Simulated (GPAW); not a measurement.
# CsPbBr3: what the settings do to the optical spectrum

Settings are changed, step by step, from a base run on CsPbBr3.

Main program and level: GPAW 26.7.0; DFT, LDA, plane-wave PAW (GPAW data sets), scalar-relativistic, RPA, optical limit.

## Step 1: Starting point

Symmetry: Pm-3m, No. 221, cubic system. The conventional cell has a = 5.870 Å, b = 5.870 Å, c = 5.870 Å, α = 90.00°, β = 90.00°, γ = 90.00°. Nearest to Pb lie 6 Br at 2.94 Å. Cs has 12 Br at 4.15 Å nearest. Br has 2 Pb at 2.94 Å and 4 Cs at 4.15 Å nearest. Farther neighbours and most contacts between anions are not listed.

As a file:

```cif
data_structure
_symmetry_space_group_name_H-M 'P 1'
_symmetry_Int_Tables_number 1
_cell_length_a 5.8700
_cell_length_b 5.8700
_cell_length_c 5.8700
_cell_angle_alpha 90.000
_cell_angle_beta 90.000
_cell_angle_gamma 90.000
_cell_volume 202.26
loop_
_atom_site_label
_atom_site_type_symbol
_atom_site_fract_x
_atom_site_fract_y
_atom_site_fract_z
_atom_site_occupancy
Pb1 Pb 0.50000 0.50000 0.50000 1
Cs2 Cs 0.00000 0.00000 0.00000 1
Br3 Br 0.50000 0.50000 0.00000 1
Br4 Br 0.50000 0.00000 0.50000 1
Br5 Br 0.00000 0.50000 0.50000 1
```

## Step 2: Dielectric function, RPA

Transitions between filled and empty bands, summed over the zone, give the optical response, so mesh, band count and broadening shape it.

The induced potential is part of this response.

File df.py:

```python
from gpaw.response.df import DielectricFunction

df = DielectricFunction('full.gpw', frequencies={'type': 'nonlinear', 'domega0': 0.03, 'omega2': 8},
                        ecut=50,
                        eta=0.2,
                        nbands=86,
                        txt='df.txt')
for direction in ['x']:
    df.get_dielectric_function(xc='RPA', direction=direction, filename=f'df_{direction}.csv')
```

Run with:

```bash
$ OMP_NUM_THREADS=1 python df.py
```

Numbers of over 12 decimals in the logs are rounded to 6 here.

What it wrote:

```text
Using integrator: PointIntegrator
NonLinearFrequencyDescriptor(from 0.000 to 47.253 eV, 458 points)
Nonperiodic BCs:  [False False False]
Using integrator: PointIntegrator
NonLinearFrequencyDescriptor(from 0.000 to 47.253 eV, 458 points)
Nonperiodic BCs:  [False False False]

Calculating chi0 body with:
    Ground state adapter containing:
    Number of spins: 1
    Number of kpoints: 216
    Number of irreducible kpoints: 20
    Number of completely occupied states: 22
    Number of partially occupied states: 22

    Linear response parametrization:
    q_c: [0.0, 0.0, 0.0]
[...]
Calculating chi0 optical extensions with:
    Ground state adapter containing:
    Number of spins: 1
    Number of kpoints: 216
    Number of irreducible kpoints: 20
    Number of completely occupied states: 22
    Number of partially occupied states: 22

    Linear response parametrization:
    Number of frequency points: 458
    Planewave cutoff: 50.0
    Number of bands: 86
    Number of planewaves: 171
    Broadening (eta): 0.2
Integrating chi0 head and wings.

Symmetries of q_c:
    Direct symmetries (Uq -> q): 48
    Indirect symmetries (TUq -> q): 0
In total 48 allowed symmetries.

20 groups of equivalent kpoints. 90.740741% reduction.

Integral kind: spectral function wings
```

Wall time 31 s (1 thread of Intel Xeon 6975P-C (Granite Rapids), shared host); peak memory 0.92 GiB.

Numbers from this step:

```
electronic dielectric constant ε∞, mean over x, y and z (by symmetry where fewer were run) : 5.341
main peak of Im epsilon, first axis                                                        : 3.000 eV
```

The Im ε, E ∥ x has structure finer than the step of the table below, so its rows give means over 0.5 eV, whole bins alone (the curve runs from 0 to 22.6 eV). Peaks (eV: height): 2.47: 4.40, 3.02: 5.03, 3.64: 4.54, 7.15: 2.58, 9.96: 2.01.

Values under the direct gap are tails of Lorentzian lines. Table of Im ε, E ∥ x by photon energy; means over each step:

photon energy (eV), Im ε, E ∥ x and a bar:
```
      0.5       0.12 
      1.0       0.48 ###
      1.5       1.24 ########
      2.0       2.38 ################
      2.5       3.81 ##########################
      3.0       4.46 ##############################
      3.5       4.21 ############################
      4.0       3.65 ########################
      4.5       3.25 ######################
      5.0       3.00 ####################
      5.5       2.11 ##############
      6.0       2.27 ###############
      6.5       1.97 #############
      7.0       2.34 ###############
      7.5       2.23 ###############
      8.0       1.76 ###########
      8.5       1.49 #########
      9.0       1.40 #########
      9.5       1.58 ##########
     10.0       1.89 ############
     10.5       1.57 ##########
     11.0       1.32 ########
     11.5       1.25 ########
     12.0       1.14 #######
     12.5       1.09 #######
     13.0       1.07 #######
     13.5       1.18 #######
     14.0       1.16 #######
     14.5       1.20 #######
     15.0       1.15 #######
     15.5       0.94 ######
     16.0       0.86 #####
     16.5       0.85 #####
     17.0       0.78 #####
     17.5       0.69 ####
     18.0       0.62 ####
     18.5       0.54 ###
     19.0       0.53 ###
     19.5       0.57 ###
     20.0       0.57 ###
     20.5       0.53 ###
     21.0       0.59 ###
     21.5       0.61 ###
     22.0       0.56 ###
```

## Step 3: Another setting tried

In this try the input is made faulty on purpose, to show what that does.

Changes to df.py since step 2:

```diff
@@ -4,3 +4,3 @@
                         ecut=50,
-                        eta=0.2,
+                        eta=0.005,
                         nbands=86,
```

Run with:

```bash
$ OMP_NUM_THREADS=1 python df.py
```

What it wrote:

```text
Using integrator: PointIntegrator
NonLinearFrequencyDescriptor(from 0.000 to 47.253 eV, 458 points)
Nonperiodic BCs:  [False False False]
Using integrator: PointIntegrator
NonLinearFrequencyDescriptor(from 0.000 to 47.253 eV, 458 points)
Nonperiodic BCs:  [False False False]

Calculating chi0 body with:
    Ground state adapter containing:
    Number of spins: 1
    Number of kpoints: 216
    Number of irreducible kpoints: 20
    Number of completely occupied states: 22
    Number of partially occupied states: 22

    Linear response parametrization:
    q_c: [0.0, 0.0, 0.0]
    Number of frequency points: 458
    Planewave cutoff: 50.0
    Number of bands: 86
    Number of planewaves: 171
    Broadening (eta): 0.005

Integrating chi0 body.

Symmetries of q_c:
    Direct symmetries (Uq -> q): 48
    Indirect symmetries (TUq -> q): 0
In total 48 allowed symmetries.

20 groups of equivalent kpoints. 90.740741% reduction.

Integral kind: spectral function

Calculating chi0 optical extensions with:
    Ground state adapter containing:
    Number of spins: 1
    Number of kpoints: 216
    Number of irreducible kpoints: 20
    Number of completely occupied states: 22
    Number of partially occupied states: 22

    Linear response parametrization:
    Number of frequency points: 458
    Planewave cutoff: 50.0
    Number of bands: 86
    Number of planewaves: 171
    Broadening (eta): 0.005
Integrating chi0 head and wings.

Symmetries of q_c:
    Direct symmetries (Uq -> q): 48
    Indirect symmetries (TUq -> q): 0
In total 48 allowed symmetries.

20 groups of equivalent kpoints. 90.740741% reduction.

Integral kind: spectral function wings
```

Run time: 40 s. Hardware: 1 thread; peak memory 0.92 GiB.

The run finished. A setting was moved off its sound value on purpose, so it serves as a test and not as the result.

The fault put into the input: a broadening far under the mesh's level spacing.

The cure is to go back to the base run's input.

ε∞ goes from 5.34 to 5.36, at 1.3 times the base run's time. The lines are 0.005 eV wide here and 0.2 eV there, which moves peaks by itself.

The Im ε has structure finer than the step of the table below, so its rows give means over 0.5 eV, whole bins alone (the curve runs from 0 to 22.6 eV). Peaks (eV: height): sound run 2.47: 4.40, 3.02: 5.03, 3.64: 4.54, 7.15: 2.58, 9.96: 2.01; this run 1.91: 19.1, 2.47: 21.1, 2.62: 6.21, 2.94: 19.1, 3.14: 11.2, 3.47: 14.0, 3.64: 11.9.

The runs together. Table of Im ε by photon energy; means over each step:

```
photon energy (eV)  sound run  this run
               0.5      0.118   0.00306
               1.0      0.484    0.0278
               1.5       1.24     0.990
               2.0       2.38      2.41
               2.5       3.81      4.64
               3.0       4.46      5.48
               3.5       4.21      4.55
               4.0       3.65      3.34
               4.5       3.25      3.21
               5.0       3.00      3.60
               5.5       2.11      1.62
               6.0       2.27      2.55
               6.5       1.97      1.70
               7.0       2.34      2.65
               7.5       2.23      2.35
               8.0       1.76      1.72
               8.5       1.49      1.37
               9.0       1.40      1.27
               9.5       1.58      1.46
              10.0       1.89      2.24
              10.5       1.57      1.57
              11.0       1.32      1.23
              11.5       1.25      1.26
              12.0       1.14      1.09
              12.5       1.09      1.07
              13.0       1.07     0.967
              13.5       1.18      1.25
              14.0       1.16      1.16
              14.5       1.20      1.26
              15.0       1.15      1.26
              15.5      0.942     0.902
              16.0      0.859     0.847
              16.5      0.846     0.844
              17.0      0.779     0.800
              17.5      0.694     0.670
              18.0      0.625     0.637
              18.5      0.544     0.499
              19.0      0.529     0.490
              19.5      0.568     0.564
              20.0      0.571     0.600
              20.5      0.529     0.485
              21.0      0.590     0.610
              21.5      0.611     0.643
              22.0      0.563     0.583
```

## Step 4: Tetrahedron sum

Tetrahedron integration interpolates energies linearly between mesh points.

Changes to df.py since step 3:

```diff
@@ -4,4 +4,5 @@
                         ecut=50,
-                        eta=0.005,
+                        eta=0.2,
                         nbands=86,
+                        integrationmode='tetrahedron integration',
                         txt='df.txt')
```

Run with:

```bash
$ OMP_NUM_THREADS=1 python df.py
```

What it wrote:

```text
Using integrator: TetrahedronIntegrator
NonLinearFrequencyDescriptor(from 0.000 to 47.253 eV, 458 points)
Nonperiodic BCs:  [False False False]
Using integrator: TetrahedronIntegrator
NonLinearFrequencyDescriptor(from 0.000 to 47.253 eV, 458 points)
Nonperiodic BCs:  [False False False]

Calculating chi0 body with:
    Ground state adapter containing:
    Number of spins: 1
    Number of kpoints: 216
    Number of irreducible kpoints: 20
    Number of completely occupied states: 22
    Number of partially occupied states: 22

    Linear response parametrization:
[...]
20 groups of equivalent kpoints. 90.740741% reduction.

Calculating chi0 optical extensions with:
    Ground state adapter containing:
    Number of spins: 1
    Number of kpoints: 216
    Number of irreducible kpoints: 20
    Number of completely occupied states: 22
    Number of partially occupied states: 22

    Linear response parametrization:
    Number of frequency points: 458
    Planewave cutoff: 50.0
    Number of bands: 86
    Number of planewaves: 171
    Broadening (eta): 0.2
Integrating chi0 head and wings.

Symmetries of q_c:
    Direct symmetries (Uq -> q): 48
    Indirect symmetries (TUq -> q): 0
In total 48 allowed symmetries.

20 groups of equivalent kpoints. 90.740741% reduction.
```

Run time: 52 s. Hardware: 1 thread; peak memory 0.93 GiB.

Read-outs, printed or worked out from the files:

| Quantity | Value |
| --- | --- |
| electronic dielectric constant ε∞, mean over x, y and z (by symmetry where fewer were run) | 5.122 |
| main peak of Im epsilon, first axis | 3.731 eV |

The tetrahedron sum gives smoother curves; where it departs from the point sum, at least one of the two isn't converged on this mesh.

The Im ε has structure finer than the step of the table below, so its rows give means over 0.5 eV, whole bins alone (the curve runs from 0 to 22.6 eV). Peaks (eV: height): base run 2.47: 4.40, 3.02: 5.03, 3.64: 4.54, 7.15: 2.58, 9.96: 2.01; tetrahedron sum 3.72: 5.12.

The runs together. Im ε against photon energy; means over each step:

```
photon energy (eV)  base run  tetrahedron sum
               0.5     0.118           0.0652
               1.0     0.484            0.170
               1.5      1.24            0.513
               2.0      2.38             1.47
               2.5      3.81             2.90
               3.0      4.46             4.36
               3.5      4.21             5.02
               4.0      3.65             5.02
               4.5      3.25             4.54
               5.0      3.00             3.64
               5.5      2.11             2.42
               6.0      2.27             2.21
               6.5      1.97             2.18
               7.0      2.34             2.42
               7.5      2.23             2.25
               8.0      1.76             1.82
               8.5      1.49             1.50
               9.0      1.40             1.40
               9.5      1.58             1.61
              10.0      1.89             1.87
              10.5      1.57             1.60
              11.0      1.32             1.36
              11.5      1.25             1.25
              12.0      1.14             1.15
              12.5      1.09             1.11
              13.0      1.07             1.11
              13.5      1.18             1.19
              14.0      1.16             1.15
              14.5      1.20             1.17
              15.0      1.15             1.15
              15.5     0.942            0.948
              16.0     0.859            0.918
              16.5     0.846            0.833
              17.0     0.779            0.786
              17.5     0.694            0.700
              18.0     0.625            0.620
              18.5     0.544            0.555
              19.0     0.529            0.570
              19.5     0.568            0.574
              20.0     0.571            0.567
              20.5     0.529            0.527
              21.0     0.590            0.578
              21.5     0.611            0.599
              22.0     0.563            0.565
```

ε∞ goes from 5.34 to 5.12 and the main peak, at 3.00 eV before, now lies at 3.73 eV, at 1.6 times the base run's time.

## Step 5: ALDA kernel

ALDA on top of RPA lets exchange and correlation respond too.

This step: DFT, LDA, plane-wave PAW (GPAW data sets), scalar-relativistic, linear-response TDDFT with the ALDA kernel, optical limit (GPAW 26.7.0).

File df.py:

```python
from gpaw.response.df import DielectricFunction

df = DielectricFunction('full.gpw', frequencies={'type': 'nonlinear', 'domega0': 0.03, 'omega2': 8},
                        ecut=50,
                        eta=0.2,
                        nbands=86,
                        txt='df.txt')
for direction in ['x']:
    df.get_dielectric_function(xc='ALDA', direction=direction, filename=f'df_{direction}.csv')
```

Run with:

```bash
$ OMP_NUM_THREADS=1 python df.py
```

What it wrote:

```text
Using integrator: PointIntegrator
NonLinearFrequencyDescriptor(from 0.000 to 47.253 eV, 458 points)
Nonperiodic BCs:  [False False False]
Using integrator: PointIntegrator
NonLinearFrequencyDescriptor(from 0.000 to 47.253 eV, 458 points)
Nonperiodic BCs:  [False False False]

Calculating chi0 body with:
    Ground state adapter containing:
    Number of spins: 1
    Number of kpoints: 216
    Number of irreducible kpoints: 20
    Number of completely occupied states: 22
    Number of partially occupied states: 22

    Linear response parametrization:
    q_c: [0.0, 0.0, 0.0]
[...]
Calculating chi0 optical extensions with:
    Ground state adapter containing:
    Number of spins: 1
    Number of kpoints: 216
    Number of irreducible kpoints: 20
    Number of completely occupied states: 22
    Number of partially occupied states: 22

    Linear response parametrization:
    Number of frequency points: 458
    Planewave cutoff: 50.0
    Number of bands: 86
    Number of planewaves: 171
    Broadening (eta): 0.2
Integrating chi0 head and wings.

Symmetries of q_c:
    Direct symmetries (Uq -> q): 48
    Indirect symmetries (TUq -> q): 0
In total 48 allowed symmetries.

20 groups of equivalent kpoints. 90.740741% reduction.

Integral kind: spectral function wings
```

The job ended after 61 s (1 thread; peak memory 2.2 GiB).

Numbers from this step:

```
electronic dielectric constant ε∞, mean over x, y and z (by symmetry where fewer were run) : 5.604
main peak of Im epsilon, first axis                                                        : 2.993 eV
```

The Im ε has structure finer than the step of the table below, so its rows give means over 1 eV, whole bins alone (the curve runs from 0 to 22.6 eV). Peaks (eV: height): base run 2.5: 4.40, 3.0: 5.03, 3.6: 4.54, 7.2: 2.58, 10.0: 2.01; ALDA kernel 2.5: 4.69, 3.0: 5.33, 3.6: 4.81, 7.1: 2.93, 10.0: 2.22.

The runs together. The Im ε by photon energy; means over each step:

```
photon energy (eV)  base run  ALDA kernel
                 1     0.569        0.597
                 2      2.45         2.62
                 3      4.19         4.45
                 4      3.79         3.98
                 5      2.83         2.94
                 6      2.14         2.35
                 7      2.25         2.57
                 8      1.79         1.83
                 9      1.44         1.51
                10      1.75         1.89
                11      1.36         1.44
                12      1.15         1.31
                13      1.10         1.27
                14      1.17         1.34
                15      1.13         1.20
                16     0.871        0.911
                17     0.773        0.763
                18     0.623        0.600
                19     0.536        0.558
                20     0.558        0.592
                21     0.584        0.623
                22     0.559        0.552
```

ε∞ goes from 5.34 to 5.60 and the main peak goes from 3.00 to 2.99 eV, at 2.0 times the base run's time.

## Step 6: Runs side by side

Missteps, static runs and runs along another axis are left out of this table.

Times are for 1 thread of Intel Xeon 6975P-C (Granite Rapids), shared host. The series side by side:

```
no.                       run  electronic dielectric constant ε∞, mean over x, y and z (by symmetry where fewer were run)  main peak of Im epsilon, first axis (eV)  time  memory (GiB)
  1  dielectric function, RPA                                                                                       5.341                                     3.000  31 s          0.92
  2           tetrahedron sum                                                                                       5.122                                     3.731  52 s          0.93
  3               ALDA kernel                                                                                       5.604                                     2.993  61 s           2.2
```

## Step 7: Results

| Property | Result |
| --- | --- |
| electronic dielectric constant ε∞, mean over x, y and z (by symmetry where fewer were run) (RPA) | 5.34 |
| main peak of Im epsilon, first axis | 3.00 eV |

**Reading.** ε∞, missteps apart, moves most in “ALDA kernel” (+5 %) and “tetrahedron sum” (-4 %). Local fields change the static value along x from 6.00 to 5.34 (-11 %). Across the runs of step 6 the electronic dielectric constant ε∞, mean over x, y and z (by symmetry where fewer were run) runs from 5.12 (tetrahedron sum) to 5.60 (ALDA kernel), while the wall time spans a factor of 2.0. In the base spectrum excitons and phonon-assisted transitions are missing; LDA gaps are as a rule too small, which pulls the onset down and ε∞ up, while the missing spin-orbit coupling works the other way with such heavy atoms. Spin-orbit coupling is left out although heavy atoms are present. The sum runs over mesh points, so small or evenly spaced maxima can still be ripples of the mesh. The curves end at 23 eV, about where the summed bands run out.

[Machine, clock and banner lines and Python warnings are left out of the logs.]

[Logs are printed without paths, hosts, clocks, repeated set-up lines and the standing remarks that a program may print on its own settings, such as how far it seeks lower states.]

[Hosts, paths, dates, database ids (printed as entryN), source tags and the programs' standing remarks are cut or masked in the printed files.]
